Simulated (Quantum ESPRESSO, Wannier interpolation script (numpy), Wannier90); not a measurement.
# FeNi: Hall response at cheaper and tighter settings, part 3 of 3

Cheaper and tighter settings are run for FeNi. Which results move, and what do they cost?

Quantum ESPRESSO and Wannier90; PBE, plane waves, spinors with spin–orbit coupling; Wannier interpolation.

So far. Step 7 (The state with spin–orbit coupling, Quantum ESPRESSO): Against the run before, the free energy moves by -233 meV an atom.

## Step 9: Interpolation on dense meshes

Level of this step: Wannier interpolation of PBE plane-wave DFT on spinors with spin-orbit coupling, PseudoDojo norm-conserving fully relativistic potentials; rigid bands, intrinsic parts; majority spin along the axis (Wannier interpolation script (numpy)).

The same sums are made on Wannier90's model.

File berry.in:

```
seed = w
model = wannier90
reduce_mesh = true
fermi_energy = 18.00524
temperature = 300
threads = 4
electrons = 18
moments = 0.000 -0.000 2.785  0.000 0.000 0.711
meshes = 35 35 28  80 80 64  120 120 96
outer_window = 9.05 69.99
frozen_window = 9.05 21.01
l_leaves_out = 2 5  # p shells of the metals
broadening = 0.1
plane = -0.5 -0.5 -0.0  1 0 0  0 1 0
plane_points = 61
node_window = 0.2
node_mesh = 14
```

On the command line:

```console
python berry.py berry.in
```

What it wrote:

```text
Wannier interpolation of Berry-phase quantities

 bands 74, functions 36, k-points 100 (5 5 4), neighbours 6
 states in the outer window: 64 to 73; frozen: 20 to 24
 subspace: Omega_I = 18.6380 A^2 [...]; least singular value of the projections 2.64e-01; [...]; share on the trial orbitals 0.9797
 total spread 23.9562 A^2
   n      centre (A)                     spread (A^2)
   1    0.4192    0.4072    0.0771     0.8125
   2   -0.1562   -0.2712    0.1511     0.6763
   3   -0.0277   -0.0097    0.5465     0.7620
   4    0.0314   -0.0060   -0.0264     0.5333
   5   -0.5818   -0.0898    0.0104     0.8385
   6    0.4788    0.2390   -0.1352     0.7680
[...]
sums are averaged over 16 operations of the point group (8 with time reversal)
 Fermi level of the model for 18 electrons at 300 K: 18.0630 eV (+58 meV from the typed one)
 model ready after 17 s

 anomalous Hall conductivity at the Fermi level (S/cm)
   mesh            T = 0: yz          zx          xy    |  T: yz          zx          xy       seconds   points summed
   35   35   28          0.0         0.0      -190.3  |         0.0         0.0      -169.8      22.6     34300
   80   80   64          0.0         0.0      -169.1  |         0.0         0.0      -126.1      26.6     40500
  120  120   96          0.0         0.0      -117.4  |         0.0         0.0      -133.3      76.8    118300
 mesh 35 35 28: spin Hall z:xy x:yz y:zx     116.8     213.1     167.3; orbital    1583.5    1700.0    1484.7; Nernst   0.000   0.000  -0.602
 mesh 80 80 64: spin Hall z:xy x:yz y:zx     113.9     256.4     195.9; orbital    1585.0    1700.1    1477.3; Nernst   0.000   0.000  -0.209
 mesh 120 120 96: spin Hall z:xy x:yz y:zx     115.0     257.4     181.1; orbital    1578.5    1700.4    1475.8; Nernst   0.000   0.000  -0.177
 largest part removed by the averaging on the shifted mesh 35 35 28 (noise of model and mesh): ahc 24, shc 49, ohc 32

 at the Fermi level, T = 300 K: states below 18.000, density of states 1.338 /eV a cell
 anomalous Nernst conductivity yz zx xy (A/(m K)):     0.000     0.000    -0.177
 plasma energies xx yy zz (eV):    6.527    6.527    6.210
 spin moment of the model (muB):    0.000    0.000    3.364
 orbital moment about the atoms (muB):   0.0000   0.0000   0.1075
 spin Hall conductivity ((hbar/e) S/cm); rows current, columns field
   x         0.0        0.0        0.0
             0.0        0.0      257.4
             0.0     -181.1        0.0
   y         0.0        0.0     -257.4
             0.0        0.0        0.0
           181.1        0.0        0.0
   z         0.0      115.0        0.0
          -115.0        0.0        0.0
             0.0        0.0        0.0
 orbital (atom-centred) Hall conductivity ((hbar/e) S/cm); rows current, columns field
   x         0.0        0.0        0.0
             0.0        0.0     1700.4
             0.0    -1475.8        0.0
   y         0.0        0.0    -1700.4
             0.0        0.0        0.0
          1475.8        0.0        0.0
   z         0.0     1578.5        0.0
         -1578.5        0.0        0.0
             0.0        0.0        0.0
[...]
curvature map on 61 x 61 points: largest |Omega| x y z (A^2)       16.6       14.9        8.9

 touching points of neighbouring bands within 0.2 eV: 4 found (5 s; the search isn't exhaustive)
    k (fractional)              lower band  E-EF (eV)  Chern number
  -0.4921   0.1460   0.0259       17       0.044 line or unresolved
  -0.2127  -0.2115   0.1355       18      -0.066 line or unresolved
  -0.4929  -0.4996   0.2226       15      -0.095 line or unresolved
  -0.2144  -0.2136  -0.1338       18      -0.054 line or unresolved

 done after 155 s
```

It took 2.6 min on 4 threads of Arm Neoverse V2, shared host; peak memory 0.45 GiB.

Counting electrons on the dense mesh moves the Fermi energy by +58 meV from the typed one; the mesh and smearing of the self-consistent run and the miss of the model all enter. All sums of the script use the moved value.

The model follows the run's bands within 1.5 eV of the Fermi energy to 19 meV r.m.s. and 176 meV at worst, inside the 50 and 400 meV that were set as limits.

On the meshes from coarse to fine the Hall conductivity along the spin axis at 300 K reads -170, -126 and -133 S/cm. The last step changes it by about 5 %.

On the meshes from coarse to fine the spin Hall component z:xy at 300 K reads 117, 114 and 115 (hbar/e) S/cm. The last step changes it by under 1 %, so at the Fermi energy the sum has settled for this model.

## Step 10: SCF on spinors, Quantum ESPRESSO

The chain is run anew with the cutoff, the self-consistent mesh, the Wannier mesh and the top of the frozen window raised together, so their effects aren't told apart.

Starting order: parallel moments, majority spin along (0.00, 0.00, 1.00).

File scf.in:

```
&control
  calculation = 'scf', prefix = 'w', outdir = './tmp', pseudo_dir = './pseudo'
/
&system
  ibrav = 0, nat = 2, ntyp = 2
  ecutwfc = 98
  occupations = 'smearing', smearing = 'fd', degauss = 0.003675
  nbnd = 55
  noncolin = .true., lspinorb = .true.
  starting_magnetization(1) = 0.262, angle1(1) = 0.0000, angle2(1) = 0.0000
  starting_magnetization(2) = 0.067, angle1(2) = 0.0000, angle2(2) = 0.0000
/
&electrons
  conv_thr = 1e-09, mixing_beta = 0.4, mixing_mode = 'plain', electron_maxstep = 100
/
CELL_PARAMETERS angstrom
 2.53300000 0.00000000 0.00000000
 0.00000000 2.53300000 0.00000000
 0.00000000 0.00000000 3.58200000
ATOMIC_SPECIES
 Fe 1.0 Fe.upf
 Ni 1.0 Ni.upf
ATOMIC_POSITIONS crystal
 Fe 0.00000000 0.00000000 0.00000000
 Ni 0.50000000 0.50000000 0.50000000
K_POINTS automatic
 10 10 8 0 0 0
```

On the command line:

```console
OMP_NUM_THREADS=1 mpirun -n 4 pw.x -nk 4 -in scf.in > scf.out
```

What it wrote:

```text
[excerpt: banner, timings and solver notes left out]
[banner, memory and clock lines left out]
     bravais-lattice index     =            0
     lattice parameter (alat)  =       4.7867  a.u.
     unit-cell volume          =     155.0931 (a.u.)^3
     number of atoms/cell      =            2
     number of atomic types    =            2
     number of electrons       =        34.00
[...]
xc contribution           =     -78.41467446 Ry
     ewald contribution        =    -392.14953150 Ry
     total magnetization       =    -0.00    -0.00     3.37 Bohr mag/cell
     absolute magnetization    =     3.71 Bohr mag/cell
     convergence has been achieved in  13 iterations
     XML data file, charge density, pseudopotentials, collected wavefunctions
                                        0.00s GPU  (    1194 calls)
                                        0.00s GPU  (    1194 calls)
[key lines of the parts left out:]
!    total energy              =    -586.19487681 Ry
the Fermi energy is    18.0741 ev
```

Wall time 1.9 min (4 MPI ranks).

Read from the output:

```
Fermi energy           : 18.07 eV
magnetization          : 0, 0, 3.37 μB
absolute magnetization : 3.71 μB
```

The run ends ferromagnetic, in the typed pattern.

Against the run before, the free energy moves by -20 meV an atom.

## Step 11: Wannier90

Wannier90 is run for this member, with up to 200 localisation steps.

File w.win:

```
num_wann = 36
num_bands = 74
exclude_bands = 1-16
dis_win_max = 68.95
dis_froz_max = 22.07
dis_num_iter = 200
dis_conv_tol = 1e-7
dis_mix_ratio = 0.8
num_iter = 200
conv_tol = 1e-6
conv_window = 4
num_print_cycles = 50
guiding_centres = true
spinors = true
spn_formatted = true
write_u_matrices = true
begin projections
f=0.000000,0.000000,0.000000:s;p;d
f=0.500000,0.500000,0.500000:s;p;d
end projections
begin unit_cell_cart
ang
 2.53300000 0.00000000 0.00000000
 0.00000000 2.53300000 0.00000000
 0.00000000 0.00000000 3.58200000
end unit_cell_cart
begin atoms_frac
Fe 0.00000000 0.00000000 0.00000000
Ni 0.50000000 0.50000000 0.50000000
end atoms_frac
mp_grid = 7 7 5
begin kpoints
 0.0000000000 0.0000000000 0.0000000000
 0.0000000000 0.0000000000 0.2000000000
 0.0000000000 0.0000000000 0.4000000000
 ... (the rest of the uniform mesh)
end kpoints
```

On the command line:

```console
OMP_NUM_THREADS=1 mpirun -n 4 wannier90.x w > wannier90.out
```

What it wrote:

```text
[excerpt: banners, tables of k-points and intermediate centres left out]
                                    SYSTEM
                                    ------
                              Lattice Vectors (Ang)
                    a_1     2.533000   0.000000   0.000000
                    a_2     0.000000   2.533000   0.000000
                    a_3     0.000000   0.000000   3.582000
                   Unit Cell Volume:      22.98243  (Ang^3)
                        Reciprocal-Space Vectors (Ang^-1)
                    b_1     2.480531   0.000000   0.000000
[...]
 All done: wannier90 exiting
```

Numbers from this step:

```yaml
gauge_invariant_spread: 19.60 Å²
diagonal_spread: 9.08e-6 Å²
off_diagonal_spread: 12.40 Å²
total_spread: 32.00 Å²
```

Interpolated by postw90 (geninterp) along a path through the zone, the model misses the run's bands near the Fermi energy by 9.9 meV r.m.s. (70 meV at most).

## Step 12: Berry-phase sums

The same sums are made on Wannier90's model.

File berry.in:

```
seed = w
model = wannier90
reduce_mesh = true
fermi_energy = 18.07411
temperature = 300
threads = 4
electrons = 18
moments = 0.000 0.000 2.776  -0.000 -0.000 0.703
meshes = 42 42 30  84 84 60  126 126 90
outer_window = 9.06 68.95
frozen_window = 9.06 22.07
l_leaves_out = 2 5  # p shells of the metals
broadening = 0.1
plane = -0.5 -0.5 -0.0  1 0 0  0 1 0
plane_points = 61
node_window = 0.2
node_mesh = 14
```

On the command line:

```console
python berry.py berry.in
```

What it wrote:

```text
Wannier interpolation of Berry-phase quantities

 bands 74, functions 36, k-points 245 (7 7 5), neighbours 6
 states in the outer window: 62 to 73; frozen: 20 to 24
 subspace: Omega_I = 19.5999 A^2 [...]; least singular value of the projections 2.59e-01; [...]; share on the trial orbitals 0.9774
 total spread 32.0019 A^2
   n      centre (A)                     spread (A^2)
   1    0.0000    0.0000    0.0000     1.3506
   2    0.0000    0.0000    0.0000     1.3800
   3    0.0000    0.0000    0.0000     1.4822
   4    0.0000    0.0000    0.0000     1.5233
   5    0.0000    0.0000    0.0000     1.4926
   6    0.0000    0.0000    0.0000     1.5373
[...]
sums are averaged over 16 operations of the point group (8 with time reversal)
 Fermi level of the model for 18 electrons at 300 K: 18.0763 eV (+2 meV from the typed one)
 model ready after 22 s

 anomalous Hall conductivity at the Fermi level (S/cm)
   mesh            T = 0: yz          zx          xy    |  T: yz          zx          xy       seconds   points summed
   42   42   30          0.0         0.0      -147.4  |         0.0         0.0      -172.6      33.2     52920
   84   84   60          0.0         0.0      -166.1  |         0.0         0.0      -161.5      30.9     48020
  126  126   90          0.0         0.0      -143.0  |         0.0         0.0      -150.4      86.2    134750
 mesh 42 42 30: spin Hall z:xy x:yz y:zx     111.9     280.5     173.2; orbital    1648.0    1713.5    1479.4; Nernst   0.000   0.000  -0.468
 mesh 84 84 60: spin Hall z:xy x:yz y:zx     112.1     257.6     171.4; orbital    1649.6    1714.1    1480.4; Nernst   0.000   0.000  -0.444
 mesh 126 126 90: spin Hall z:xy x:yz y:zx     113.8     257.0     172.8; orbital    1644.4    1713.8    1477.4; Nernst   0.000   0.000  -0.386
 largest part removed by the averaging on the shifted mesh 42 42 30 (noise of model and mesh): ahc 1, shc 25, ohc 14

 at the Fermi level, T = 300 K: states below 18.000, density of states 1.297 /eV a cell
 anomalous Nernst conductivity yz zx xy (A/(m K)):     0.000     0.000    -0.386
 plasma energies xx yy zz (eV):    6.480    6.480    6.232
 spin moment of the model (muB):    0.000    0.000    3.348
 orbital moment about the atoms (muB):   0.0000   0.0000   0.1076
 spin Hall conductivity ((hbar/e) S/cm); rows current, columns field
   x         0.0        0.0        0.0
             0.0        0.0      257.0
             0.0     -172.8        0.0
   y         0.0        0.0     -257.0
             0.0        0.0        0.0
           172.8        0.0        0.0
   z         0.0      113.8        0.0
          -113.8        0.0        0.0
             0.0        0.0        0.0
 orbital (atom-centred) Hall conductivity ((hbar/e) S/cm); rows current, columns field
   x         0.0        0.0        0.0
             0.0        0.0     1713.8
             0.0    -1477.4        0.0
   y         0.0        0.0    -1713.8
             0.0        0.0        0.0
          1477.4        0.0        0.0
   z         0.0     1644.4        0.0
         -1644.4        0.0        0.0
             0.0        0.0        0.0
[...]
curvature map on 61 x 61 points: largest |Omega| x y z (A^2)        0.0        0.0        4.4

 touching points of neighbouring bands within 0.2 eV: 9 found (13 s; the search isn't exhaustive)
    k (fractional)              lower band  E-EF (eV)  Chern number
  -0.1406  -0.4975   0.0000       17      -0.003 line or unresolved
  -0.4975  -0.1406   0.0000       17      -0.003 line or unresolved
  -0.2624   0.2276   0.0000       18       0.144 line or unresolved
   0.2276  -0.2624   0.0000       18       0.144 line or unresolved
   0.1468  -0.4675   0.0000       17       0.030 line or unresolved
  -0.4675   0.1468   0.0000       17       0.030 line or unresolved
  -0.2490  -0.2358   0.0000       18       0.137 line or unresolved
  -0.2358  -0.2490   0.0000       18       0.137 line or unresolved
   0.2439   0.2402   0.0000       18       0.136 line or unresolved

 done after 197 s
```

Run time: 3.3 min. Hardware: 4 threads; peak memory 1 GiB.

The model follows the run's bands within 1.5 eV of the Fermi energy to 9.9 meV r.m.s. and 70 meV at worst, inside the 50 and 400 meV that were set as limits.

On the meshes from coarse to fine the Hall conductivity along the spin axis at 300 K reads -173, -161 and -150 S/cm. The last step changes it by about 7 %, in the same direction as the step before and not much less, so it is still drifting.

On the meshes from coarse to fine the spin Hall component z:xy at 300 K reads 112, 112 and 114 (hbar/e) S/cm. The last step changes it by about 1 %, so at the Fermi energy the sum has settled for this model.

## Step 13: Trends

```
                                  run  Hall conductivity along the spin axis (S/cm)  spin Hall conductivity ((hbar/e) S/cm)  miss along the path near the Fermi energy, r.m.s. (eV)
  1006.8 eV, SCF 7×7×5, Wannier 5×5×3                                          -158                                     108                                                   0.031
  1129.3 eV, SCF 8×8×6, Wannier 5×5×4                                          -133                                     115                                                  0.0186
1333.4 eV, SCF 10×10×8, Wannier 7×7×5                                          -150                                     114                                                  0.0099
```

The runs together. Table of anomalous Hall conductivity by shift of the Fermi energy, zero at the neutral filling:

```
shift of the Fermi energy (eV)  1006.8 eV, SCF 7×7×5, Wannier 5×5×3 (S/cm)  1129.3 eV, SCF 8×8×6, Wannier 5×5×4 (S/cm)  1333.4 eV, SCF 10×10×8, Wannier 7×7×5 (S/cm)
                         -1.50                                         124                                        -206                                         -30.4
                         -1.35                                         514                                         587                                           367
                         -1.20                                        -519                                        -371                                          -642
                         -1.05                                       -2981                                       -3021                                         -2764
                         -0.95                                       -2645                                       -2873                                         -2629
                         -0.80                                       -1678                                       -1795                                         -1615
                         -0.65                                        -680                                        -797                                          -789
                         -0.50                                        -847                                        -836                                          -772
                         -0.35                                        -496                                        -535                                          -533
                         -0.20                                        -273                                        -298                                          -283
                         -0.05                                        -192                                        -151                                          -182
                          0.00                                        -158                                        -133                                          -150
                          0.05                                        -139                                        -125                                          -131
                          0.20                                       -68.9                                       -74.5                                          -103
                          0.35                                       -12.5                                       -20.2                                         -23.8
                          0.50                                         256                                         202                                           276
                          0.65                                         480                                         356                                           314
                          0.80                                         413                                         441                                           389
                          0.95                                        29.6                                          28                                           -62
                          1.05                                        67.5                                       -48.2                                         -12.6
                          1.20                                         482                                         501                                           466
                          1.35                                        -2.5                                        -141                                          -226
                          1.50                                        99.6                                        60.7                                          -0.3
```

## Step 14: Outcome

```yaml
hall_conductivity_along_the_spin_axis_1006p8_ev_scf_7x7x5_wannier_5x5x3: -158 S/cm, in doubt
hall_conductivity_along_the_spin_axis_1129p3_ev_scf_8x8x6_wannier_5x5x4: -133 S/cm
hall_conductivity_along_the_spin_axis_1333p4_ev_scf_10x10x8_wannier_7x7x5: -150 S/cm
```

From the first to the last of the runs compared the Hall conductivity along the spin axis goes from -158 to -150 S/cm; the last two still differ by 17, so even the tightest is not shown to be converged. In doubt for 1006.8 eV, SCF 7×7×5, Wannier 5×5×3: the Hall value (not converged in the mesh). The spin Hall value goes 108 → 115 → 114. The net moment goes 3.34 → 3.40 → 3.37 μB, and the miss along the path 31 → 19 → 9.9 meV. Only the intrinsic part is computed; wherever there are carriers, scattering adds side-jump and skew parts of either sign. The typed magnetic state was kept; it was not shown to be the lowest, and a real sample may order otherwise.

[Logs and program files are shortened in this print: banners, set-up blocks, solver, clock and traceback lines can be left out without a mark of their own.]

[Logs are printed without paths, hosts, clocks, repeated set-up lines and the standing remarks that a program may print on its own settings, such as how far it seeks lower states.]

[Hosts, paths, dates, database ids (printed as entryN), source tags and the programs' standing remarks are cut or masked in the printed files.]

[Where a cell is said to come from a database of computed structures, the database is the Materials Project.]

[Lattice constants of own cells that a recipe calls measured were typed without a cited source.]

[This study's Quantum ESPRESSO runs used version 7.5.]
